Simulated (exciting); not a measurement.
Consider TlI, space group Pm-3m.

```xyz
2
Lattice="4.1980 0.0000 0.0000 0.0000 4.1980 0.0000 0.0000 0.0000 4.1980" Properties=species:S:1:pos:R:3 pbc="T T T"
Tl    0.0000    0.0000    0.0000
I     2.0990    2.0990    2.0990
```

Absorber: atom 1, with 8 I at 3.64 Å (cubic, site symmetry m-3m). Method: exciting, all-electron LAPW+lo, LDA, exchange and screened direct term (singlet BSE), 4×4×4 shifted k points, 27 conduction bands, |G+q| up to 3 bohr⁻¹ (2 in the exchange term), full RPA screening with nempty = 53, Lorentzian half width 2.83 eV.

The database entry behind the starting cell differs from later determinations by our own check (0.1 to 0.3 % short, probably kX units), so it need not match the best structure at ambient conditions.

**Question.** What does the Tl L₃ spectrum look like, and is there a bound core exciton?

Bound core exciton? No bright one: the first bright state (over 5 % of the brightest) lies at 0.61 eV from the Kohn–Sham onset and at 0.35 eV from the lowest bare transition of its own mesh; weaker or dark states reach down to -0.38 eV. Maxima (height): 7.8 eV (1.00).

Energy from the Kohn–Sham onset, core level to the lowest empty state found on the meshes used; Im ε in relative units:

```
E (eV)  Im ε
 -12.0  0.04
 -11.5  0.04
 -11.0  0.04
 -10.5  0.04
 -10.0  0.05
  -9.5  0.05
  -9.0  0.05
  -8.5  0.06
  -8.0  0.06
  -7.5  0.06
  -7.0  0.07
  -6.5  0.07
  -6.0  0.08
  -5.5  0.08
  -5.0  0.09
  -4.5  0.10
  -4.0  0.10
  -3.5  0.11
  -3.0  0.13
  -2.5  0.14
  -2.0  0.15
  -1.5  0.17
  -1.0  0.19
  -0.5  0.22
   0.0  0.24
   0.5  0.27
   1.0  0.31
   1.5  0.34
   2.0  0.38
   2.5  0.42
   3.0  0.46
   3.5  0.51
   4.0  0.57
   4.5  0.64
   5.0  0.71
   5.5  0.79
   6.0  0.86
   6.5  0.92
   7.0  0.97
   7.5  1.00
   8.0  1.00
   8.5  0.99
   9.0  0.97
   9.5  0.94
  10.0  0.92
  10.5  0.90
  11.0  0.89
  11.5  0.89
  12.0  0.88
  12.5  0.88
  13.0  0.88
  13.5  0.88
  14.0  0.87
  14.5  0.86
  15.0  0.84
  15.5  0.83
  16.0  0.81
  16.5  0.79
  17.0  0.78
  17.5  0.77
  18.0  0.76
```

Binding energies aren't converged on 64 k points, and fine structure above the first lines is partly noise of the mesh. The kernel cutoff is low for a compact core orbital, so the effect of exchange is a lower bound. The zero comes from the unshifted 4×4×4 ground-state mesh; it is exact only where the band minimum lies on that mesh. The conduction states carry no spin here, so the exchange coupling to the spinor core hole is only partly held. This core level is treated alone, with no coupling to its spin–orbit partner. The Kohn–Sham onset, 12524 eV, is no photon energy (tabulated edge of the element: 12658 eV): the scale needs a rigid shift. No quasiparticle correction widens the gap or stretches the bands. Vibrations and energy-dependent lifetimes are left out. The structure is a published determination, not relaxed.

Measured cost of this study's runs, whether or not they are used above (exciting, LDA, LAPW, TlI, 2 atoms, k-mesh 4×4×4), all on 4 MPI ranks of Arm Neoverse V2, shared host:

| run | empty bands | runs | wall time |
| --- | --- | --- | --- |
| SCF | – | 2 | 22 to 24 s each |
| core-level BSE | 27 | 1 | 21 min |

Each time is that of one step. Some steps read the files of earlier runs, which need not all be listed here.

[Banner, clock and machine lines of the logs are left out without a mark of their own.]

[Logs are printed without paths, hosts, clocks, repeated set-up lines and the standing remarks that a program may print on its own settings, such as how far it seeks lower states.]

[Hosts, paths, dates, database ids (printed as entryN), source tags and the programs' standing remarks are cut or masked in the printed files.]
